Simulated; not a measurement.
# BN: photoexcited carriers and the lattice, part 2 of 3

What does a dense electron–hole plasma do to the lattice of BN? The cell was relaxed beforehand at this level; its volume lies 5.5 % under that of the starting entry.

DFT LDA, scalar-relativistic, plane waves, PAW.

So far. Step 3 (Self-consistent run, excited electrons 0 e/cell): At this level the gap is 3.96 eV on the k-mesh of the self-consistent run, which can miss the band edges. The relaxed cell has a = 2.489, c = 9.672 Å (conventional setting).

## 4. Phonons, excited electrons 0 e/cell

Small displacements give forces, and their differences give the force constants; the supercell sets the range that they can have.

File input.yaml:

```yaml
crystal:
  lattice:
    - [1.2442985523, 0.7183959448, 3.2240992388]
    - [-1.2442985523, 0.7183959448, 3.2240992388]
    - [0.0, -1.4367923676, 3.2240991323]
  atoms:
    - { symbol: B, position: [0.0002594874, 0.0002594874, 0.0002594874] }
    - { symbol: "N", position: [0.6673075126, 0.6673075126, 0.6673075126] }
kpoints:
  mp_grid: { grid: [16, 16, 16] }
hamiltonian:
  xc: lda
scf:
  occupations: { method: fermi_dirac, width: 0.026 }
  n_extra_bands: 8
output:
  eigenvalues: true
phonons:
  method: fd
  supercell: [2, 2, 2]
  temperatures: { t_max: 1000, t_step: 50 }
  qpath:
    path:
      - [[0.0, 0.0, 0.0], [-0.5, -0.5, -0.5], [-0.5, -0.19976605, -0.80023395]]
      - [[-0.19976605, 0.19976605, -0.5], [0.0, 0.0, -0.5], [0.0, 0.0, 0.0], [0.0, 0.34988302, -0.34988302]]
      - [[-0.34988302, 0.0, -0.65011698], [-0.5, 0.0, -0.5], [0.0, 0.0, 0.0]]
    npoints: 10
```

Started as:

```sh
$ dft run input.yaml --threads 4 --pin off --max-ram 8192MiB --backend cpu --events-out ev --progress --plain --runs-dir out
```

Numbers of over 12 decimals in the logs are rounded to 6 here.

Output:

```text
Warning: phonons: the dynamical matrix that this run interpolates holds no multipole term above the dipole-dipole one, and a site of this crystal is no centre of inversion, so its interpolated transverse optical and acoustic branches and sound speeds can stay off near Gamma, and the density of states and the thermodynamics with them. What a run solves at a wave vector of phonons.qpoints, Gamma apart, where the deck admits one, is free of this, and under fd what a larger phonons.supercell samples
[...]
Crystal: 16 atoms, lattice volume = 138.337 Å³
Basis set: ecut = 420 eV, 2697 PW (Γ)
Bands: 96, of which v1, the nominal top of the filled ones, is band 32 counted from 1 (31 counted from 0)
Symmetry: 48 space group operations
k-points: 65 of 512 (time reversal used)
[...]
SCF iter   1: F=—  HF=-4210.784655 eV  |F-HF|=—  |Δ(HF+E_count)|=         —  Δρ=2.54e-7  dr2=5.13e-11  ethr=1.00e-12  ⟨swp⟩=3.0  Hψ=12798  notcnv=0
[...]
SCF iter   2: F=-4210.784655 eV  HF=-4210.784655 eV  |F-HF|=9.09e-12  |Δ(HF+E_count)|=  1.55e-11  Δρ=1.27e-7  dr2=1.34e-11  ethr=1.00e-12  ⟨swp⟩=3.0  Hψ=10602  notcnv=0
SCF 1 converged in 2 iterations: F = -4210.784655 eV  dr2 = 1.34e-11
[...]
Crystal: 2 atoms, lattice volume = 17.292 Å³
Basis set: ecut = 420 eV, 311 PW (Γ), exchange–correlation on 48×48×48 points (8 copies of the dense FFT grid, shifted against one another)
Bands: 12, of which v1, the nominal top of the filled ones, is band 4 counted from 1 (3 counted from 0)
Symmetry: 6 space group operations
k-points: 417 of 4096 (time reversal used)
[...]
SCF iter   1: F=—  HF=-526.348082 eV  |F-HF|=—  |Δ(HF+E_count)|=         —  Δρ=1.52e-7  dr2=1.93e-12  ethr=4.66e-8  ⟨swp⟩=3.4  Hψ=42433  notcnv=0
eigensolver tolerance schedule: the retry pair's looser diagonalisation over-reported the residual by 1937748.69 of it (diagonalisation noise at an unbounded share of the residual, at the tolerance the schedule requests for it); recorded, not acted on — ethr = c·dr2/N_el stays at c = 1.0e-1
[...]
SCF iter   6: F=-526.348082 eV  HF=-526.348082 eV  |F-HF|=2.27e-13  |Δ(HF+E_count)|=  1.14e-13  Δρ=1.56e-10  dr2=1.28e-18  ethr=1.00e-12  ⟨swp⟩=1.0  Hψ=11676  notcnv=0
SCF 2 converged in 6 iterations: F = -526.348082 eV  dr2 = 1.28e-18
[...]
k-points: 1098 of 4096 (irreducible under 2 space group operations, time reversal used)
[...]
SCF iter   3: F=-526.348082 eV  HF=-526.348082 eV  |F-HF|=1.48e-12  |Δ(HF+E_count)|=  2.50e-12  Δρ=9.72e-8  dr2=1.88e-12  ethr=1.00e-12  ⟨swp⟩=1.0  Hψ=27935  notcnv=0
SCF 3 converged in 3 iterations: F = -526.348082 eV  dr2 = 1.88e-12
NSCF: frozen V_eff on 5 k-points
DFPT response loops at Γ: preconditioner auto → none (the input reference at scf.mixing.eps_inf says where Resta's filter doesn't serve); β = 0.50; Broyden in place of MSR1
Symmetry: 2 space group operations
k-points: 150 of 512 (time reversal used)
[...]
SCF iter   8: F=-4210.784532 eV  HF=-4210.784532 eV  |F-HF|=9.09e-13  |Δ(HF+E_count)|=  2.73e-12  Δρ=1.12e-8  dr2=5.65e-13  ethr=1.00e-12  ⟨swp⟩=4.0  Hψ=28778  notcnv=0
SCF 4 converged in 8 iterations: F = -4210.784532 eV  dr2 = 5.65e-13
[...]
SCF iter   8: F=-4210.784532 eV  HF=-4210.784532 eV  |F-HF|=0.00e0  |Δ(HF+E_count)|=    0.00e0  Δρ=1.77e-10  dr2=3.29e-17  ethr=1.00e-12  ⟨swp⟩=2.2  Hψ=24444  notcnv=0
SCF 5 converged in 8 iterations: F = -4210.784532 eV  dr2 = 3.29e-17
[...]
SCF iter   7: F=-4210.784531 eV  HF=-4210.784531 eV  |F-HF|=9.09e-13  |Δ(HF+E_count)|=  9.09e-13  Δρ=1.20e-8  dr2=1.68e-13  ethr=1.00e-12  ⟨swp⟩=4.8  Hψ=30724  notcnv=0
SCF 6 converged in 7 iterations: F = -4210.784531 eV  dr2 = 1.68e-13
[...]
SCF iter   8: F=-4210.784532 eV  HF=-4210.784532 eV  |F-HF|=1.82e-12  |Δ(HF+E_count)|=    0.00e0  Δρ=2.75e-10  dr2=1.82e-16  ethr=1.00e-12  ⟨swp⟩=2.2  Hψ=23441  notcnv=0
SCF 7 converged in 8 iterations: F = -4210.784532 eV  dr2 = 1.82e-16
SCF converged after 2 iterations
Free energy (F): -4210.784655 eV
[...]
Internal energy: -4210.784655 eV  (E = F + TS)
E sigma→0 (E₀):  -4210.784655 eV
Fermi energy:    6.938941 eV
[...]
--- Forces (eV/Å), atoms counted from 1 ---
  atom   1  B     -0.00000000    -0.00000000     0.00003770
  atom   2  N      0.00000000     0.00000000    -0.00003738
  atom   3  B     -0.00000000    -0.00000000     0.00003770
  atom   4  N      0.00000000     0.00000000    -0.00003738
  atom   5  B      0.00000000    -0.00000000     0.00003770
  atom   6  N      0.00000000     0.00000000    -0.00003738
  atom   7  B     -0.00000000    -0.00000000     0.00003770
  atom   8  N      0.00000000     0.00000000    -0.00003738
  atom   9  B      0.00000000    -0.00000000     0.00003770
  atom  10  N      0.00000000     0.00000000    -0.00003738
  atom  11  B     -0.00000000    -0.00000000     0.00003770
  atom  12  N      0.00000000     0.00000000    -0.00003738
  atom  13  B      0.00000000    -0.00000000     0.00003770
  atom  14  N      0.00000000     0.00000000    -0.00003738
  atom  15  B     -0.00000000    -0.00000000     0.00003770
  atom  16  N      0.00000000     0.00000000    -0.00003738
  max |Σ_I F_I| component: 2.51e-6 eV/Å
--- Band table (eV; the first three rows and the last of 65) ---
  k-point 0: bands = [... 28 lower, 3.6011, 4.3199, 4.3199, 4.3199, 8.8976, 8.8976, 8.8976, 10.0269, ... 60 higher]
  k-point 1: bands = [... 28 lower, 3.5580, 4.0612, 4.2475, 4.2475, 9.0559, 9.0559, 9.4537, 10.1906, ... 60 higher]
  k-point 2: bands = [... 28 lower, 3.5526, 3.5526, 4.0688, 4.0688, 9.4800, 9.4800, 10.4821, 10.4821, ... 60 higher]
  k-point 64: bands = [... 28 lower, 3.8456, 3.8456, 3.8456, 3.8456, 9.7418, 9.7418, 9.7418, 9.7418, ... 60 higher]
--- Phonons: 4 displaced members + reference (amplitude 0.0025 Å, Σ member SCF iterations 31) ---
  symmetry images taken by strict's conditions (phonons.symmetry_images: auto; settled by no image being taken that strict refuses)
  ASR residual: 1.834e-4 → 0.000e0 eV/Å²; symmetrization residual: 2.231e-4 eV/Å²
  largest component of a force at the reference: 3.8e-5 eV/Å
  ASR residual per site (eV/Å²): 2.24e-5 1.83e-4
  Γ frequencies (cm⁻¹): 0.00 0.00 0.00 758.02 1386.82 1386.82
  Unit cell's response to a homogeneous field, on a k mesh of 16×16×16: 2 representative field directions (Σ response iterations 13)
  ε∞ (high-frequency dielectric tensor):
        4.952477    -0.000000    -0.000000
       -0.000000     4.952477     0.000000
       -0.000000     0.000000     2.827512
  ε⁰ (static dielectric tensor): not given — the deck does not say what the cell's rigid motions are, and on a molecule in a box or a wire the rigid rotations would enter the sum over the modes at Γ. For a crystal or a slab, whose only rigid motions are the translations, set phonons.rigid_motions: translations.
  Born effective charges Z* (e; rows j = field, columns β = displacement):
    site 0:
         2.69253   -0.00000   -0.00000
        -0.00000    2.69253    0.00000
        -0.00000    0.00000    0.75764
    site 1:
        -2.69253    0.00000    0.00000
         0.00000   -2.69253   -0.00000
         0.00000   -0.00000   -0.75764
  Z* charge neutrality: 6.570e-6 e pre-enforcement
  k-mesh period / interband length: 39.8 Å / 1.45 Å = 27.48 at k = (0.0000, -0.5000, -0.5000), direct gap 5.331 eV — 14 or more, which is no proof of convergence
  optical modes at Γ without the LO–TO term, one row a degenerate level:
      ω (cm⁻¹)  modes    IR ((D/Å)²/amu)
        758.02      1             2.1705
       1386.82      2            54.8267
  optical modes at Γ + LO–TO along q̂ = [1.0000, 0.0000, 0.0000]:
      ω (cm⁻¹)  modes    IR ((D/Å)²/amu)
        758.02      1             2.1705
       1386.82      1            27.4133
       1614.31      1            27.4133
  optical modes at Γ + LO–TO along q̂ = [0.0000, 1.0000, 0.0000]:
      ω (cm⁻¹)  modes    IR ((D/Å)²/amu)
        758.02      1             2.1705
       1386.82      1            27.4133
       1614.31      1            27.4133
  optical modes at Γ + LO–TO along q̂ = [0.0000, 0.0000, 1.0000]:
      ω (cm⁻¹)  modes    IR ((D/Å)²/amu)
        818.09      1             2.1705
       1386.82      2            54.8267
  density of states and harmonic sums: on the 30×30×30 q-mesh, interpolated from the force constants of a 2×2×2 supercell (with the dipole–dipole term)
  largest difference from the sums on the solved wave vectors: F 1.74e-2 eV, S 2.34e-5 and C_V 3.11e-5 eV/K
  zero-point energy: 0.313068 eV/cell   skipped modes (ω ≤ 0): 3   left out of the sums: 1.85e-5 of the cell's modes: C_V's classical limit lies that fraction below 3 k_B per atom; for a crystal, a wire or a layer, F and S can be off by more, and a phonons.interpolated_qmesh denser along its periods is the remedy for the sampling
```

Wall time 2.1 min (4 threads of Arm Neoverse V2, shared host); peak memory 2.4 GiB; 8.1 min of CPU time.

This step gave:

```
free energy               : -4210.7847 eV
supercell atoms           : 16
Γ frequencies             : 0, 0, 0, 758.0, 1387, 1387 cm⁻¹ (negative: imaginary), no LO-TO term
ε static absent           : rigid_motions_undeclared
lowest on path            : 0 cm⁻¹
zero point energy         : 0.3131 eV/cell
point group               : 3m
unstable on mesh          : no
share imaginary           : 0
highest frequency         : 1607 cm⁻¹
mean frequency            : 841.7 cm⁻¹
phonon gap                : 1163, 1179 cm⁻¹, widest gap in the spectrum
Debye temperature moment2 : 1758 K, from the second moment of the spectrum
log mean frequency        : 706.2 cm⁻¹
```

LO-TO term included. Phonon branches along the path, in cm⁻¹:

```tsv
point	branch 1	branch 2	branch 3	branch 4	branch 5	branch 6
Γ	0	0	0	818	1387	1387
halfway	37	37	79	815	1388	1388
T	52	52	113	811	1389	1389
halfway	247	447	697	703	1345	1471
H2	337	605	838	1064	1209	1338
jump to H0	337	605	838	1064	1209	1338
halfway	326	600	741	1114	1235	1334
L	314	548	606	1166	1286	1324
halfway	207	380	689	711	1339	1536
Γ	0	0	0	759	1387	1609
halfway	243	524	666	786	1335	1492
S0	338	602	860	1079	1184	1340
jump to S2	338	602	860	1079	1184	1340
halfway	333	618	673	1134	1250	1324
F	330	550	627	1165	1287	1307
halfway	218	384	694	708	1341	1522
Γ	0	0	0	762	1387	1594
```

The phonon branches as a text plot (rows in cm⁻¹; labels by their first letter):

```
   1581 |                           *******                  ****
   1513 |                         **       ***             **
   1446 |       *****            *            *           *
   1379 |**********  **        **   *********  *         *   ****
   1312 |          *****************         ****************
   1244 |              *  ***                   *   **
   1177 |               **  ***                  *** ***
   1110 |                ***   *                  ***   *
   1043 |              **       *               **       *
    975 |             *          *             *
    908 |            *                        *           *
    841 |******         **        *              **        *
    774 |      ***  *  *  **         ****    *  *  *           **
    706 |         *** *            **    ****  *    *      ****
    639 |            ***    * *****        *****   ********
    572 |         *     ********                ***   ***    *
    504 |           *           **        *  *           **
    437 |        * *              * *      **              *  *
    370 |         *     **         *     *        **        *
    303 |       **  ****  ********   *    *   ****  *******  * *
    235 |         **              ***    *   *             ** *
    168 |      ***                   ** * ***                ****
    101 |   ****                    *** **                     **
     34 |******                       ***                       *
         Γ    T        H|H    L        Γ         S|S   F        Γ
```

Tetrahedra on 30 30 30, mean over bins of 20 cm⁻¹. Table of phonon density of states by wavenumber; read off at these points:

wavenumber (cm⁻¹), phonon density of states (1/cm⁻¹/cell) and a bar:
```
       10     0.0000 
       50     0.0002 
       90     0.0008 #
      130     0.0016 ##
      190     0.0027 ####
      230     0.0037 #####
      270     0.0054 ########
      310     0.0116 #################
      330     0.0133 ###################
      350     0.0014 ##
      390     0.0016 ##
      450     0.0020 ###
      490     0.0024 ###
      530     0.0033 #####
      570     0.0034 #####
      610     0.0156 #######################
      650     0.0091 #############
      710     0.0054 ########
      750     0.0043 ######
      790     0.0029 ####
      830     0.0019 ###
      870     0.0014 ##
      910     0.0014 ##
      970     0.0017 ##
     1010     0.0020 ###
     1050     0.0026 ####
     1070     0.0038 #####
     1090     0.0030 ####
     1130     0.0021 ###
     1170     0.0003 
     1230     0.0015 ##
     1270     0.0031 ####
     1310     0.0106 ###############
     1330     0.0208 ##############################
     1350     0.0116 #################
     1390     0.0046 #######
     1430     0.0033 #####
     1470     0.0052 #######
     1490     0.0042 ######
     1530     0.0020 ###
     1570     0.0010 #
     1610     0.0001
```

On this path the spectrum ends at 1614 cm⁻¹ (at Γ). No branch goes imaginary on this path.

## 5. Self-consistent run, excited carriers

input.yaml, the sections that differ from step 4:

```yaml
scf:
  occupations: { method: fermi_dirac, width: 0.026, conduction_electrons: 0.04 }
  n_extra_bands: 8
output:
  forces: true
  stress: true
  eigenvalues: true
  populations: true
# crystal, kpoints, hamiltonian: as in step 4
# phonons: removed
```

Output:

```text
[...]
Crystal: 2 atoms, lattice volume = 17.292 Å³
Basis set: ecut = 420 eV, 311 PW (Γ), FFT grids on a1−a3, a2−a3, a3
Bands: 13, of which v1, the nominal top of the filled ones, is band 4 counted from 1 (3 counted from 0)
Symmetry: 6 space group operations
[...]
k-points: 417 of 4096 (time reversal used)
[...]
k-point 1: bands = [-12.8175, 0.8743, 3.2239, 3.3967, 10.1772, 16.5514, 16.9337, 17.7768, ... 5 higher]
  k-point 2: bands = [-12.5817, 1.1132, 2.3560, 2.9986, 10.6271, 16.4489, 17.0294, 17.8931, ... 5 higher]
  k-point 416: bands = [-12.5129, -1.6905, 3.5215, 3.5215, 15.2238, 16.4945, 16.4945, 17.6883, ... 5 higher]
--- Löwdin populations: 2 sites ---
  site symbol       q [e]
     0      B      2.6529
     1      N      5.2906
  spilling = 0.007066 (of n_electrons = 8.000000)
[key lines of the parts left out:]
SCF converged after 7 iterations
Free energy (F): -526.177677 eV
Fermi energy:    6.991106 (holes 4.730833, electrons 9.251380) eV
P = ⅓ Tr σ = 0.4963 GPa (4.963 kbar)
```

It took 3.1 s on 4 threads; peak memory 0.38 GiB.

## 6. Phonons, excited electrons 0.04 e/cell

input.yaml, the sections that differ from step 5:

```yaml
output:
  eigenvalues: true
phonons:
  method: fd
  supercell: [2, 2, 2]
  temperatures: { t_max: 1000, t_step: 50 }
  qpath:
    path:
      - [[0.0, 0.0, 0.0], [-0.5, -0.5, -0.5], [-0.5, -0.19976605, -0.80023395]]
      - [[-0.19976605, 0.19976605, -0.5], [0.0, 0.0, -0.5], [0.0, 0.0, 0.0], [0.0, 0.34988302, -0.34988302]]
      - [[-0.34988302, 0.0, -0.65011698], [-0.5, 0.0, -0.5], [0.0, 0.0, 0.0]]
    npoints: 10
# crystal, kpoints, hamiltonian, scf: as in step 5
```

Output:

```text
[...]
Crystal: 2 atoms, lattice volume = 17.292 Å³
Basis set: ecut = 420 eV, 311 PW (Γ)
Bands: 13, of which v1, the nominal top of the filled ones, is band 4 counted from 1 (3 counted from 0)
Symmetry: 6 space group operations
k-points: 417 of 4096 (time reversal used)
[...]
SCF iter   1: F=—  HF=-527.574818 eV  |F-HF|=—  |Δ(HF+E_count)|=         —  Δρ=1.46e-1  dr2=3.55e0  ethr=3.10e-3  ⟨swp⟩=4.9  Hψ=29010  notcnv=0
[...]
k-point 2: bands = [-12.5817, -12.2242, -10.4015, -10.2232, -9.6519, -9.6519, -9.5809, -9.5809, ... 96 higher]
  k-point 64: bands = [-12.7128, -12.7128, -9.5510, -9.5510, -9.5510, -9.5510, -9.5510, -9.5510, ... 96 higher]
[...]
ASR residual: 3.783e-4 → 0.000e0 eV/Å²; symmetrization residual: 2.316e-4 eV/Å²
  largest component of a force at the reference: 5.8e-2 eV/Å
  ASR residual per site (eV/Å²): 2.14e-4 3.78e-4
  Γ frequencies (cm⁻¹): 0.00 0.00 0.00 747.80 1324.01 1324.01
[...]
[key lines of the parts left out:]
SCF converged after 2 iterations
Free energy (F): -4209.421422 eV
Fermi energy:    6.991099 (holes 4.730822, electrons 9.251377) eV
```

Wall time 1.9 min (4 threads); peak memory 2.3 GiB.

## 7. Self-consistent run, excited carriers

input.yaml, the sections that differ from step 6:

```yaml
scf:
  occupations: { method: fermi_dirac, width: 0.026, conduction_electrons: 0.12 }
  n_extra_bands: 8
output:
  forces: true
  stress: true
  eigenvalues: true
  populations: true
# crystal, kpoints, hamiltonian: as in step 6
# phonons: removed
```

Output:

```text
[...]
Crystal: 2 atoms, lattice volume = 17.292 Å³
Basis set: ecut = 420 eV, 311 PW (Γ), FFT grids on a1−a3, a2−a3, a3
Bands: 13, of which v1, the nominal top of the filled ones, is band 4 counted from 1 (3 counted from 0)
Symmetry: 6 space group operations
[...]
k-points: 417 of 4096 (time reversal used)
[...]
k-point 1: bands = [-12.8952, 0.7959, 3.1331, 3.3053, 10.1547, 16.5342, 16.9167, 17.7173, ... 5 higher]
  k-point 2: bands = [-12.6603, 1.0336, 2.2699, 2.9104, 10.6035, 16.4275, 16.9775, 17.8725, ... 5 higher]
  k-point 416: bands = [-12.5943, -1.7428, 3.4290, 3.4290, 15.1139, 16.4791, 16.4791, 17.6297, ... 5 higher]
--- Löwdin populations: 2 sites ---
  site symbol       q [e]
     0      B      2.6874
     1      N      5.2533
  spilling = 0.007408 (of n_electrons = 8.000000)
[key lines of the parts left out:]
SCF converged after 7 iterations
Free energy (F): -525.791681 eV
Fermi energy:    6.938852 (holes 4.390072, electrons 9.487632) eV
P = ⅓ Tr σ = 2.0648 GPa (20.648 kbar)
```

It took 3.2 s on 4 threads; peak memory 0.37 GiB.

The largest force, 0.14 eV/Å, shows that the atoms would still move at this level, mesh and basis.

[end of part 2 of 3]

[Launcher and loader lines and one remark on files are left out of these logs.]

[Logs are printed without paths, hosts, clocks, repeated set-up lines and the standing remarks that a program may print on its own settings, such as how far it seeks lower states.]

[Hosts, paths, dates, database ids (printed as entryN), source tags and the programs' standing remarks are cut or masked in the printed files.]
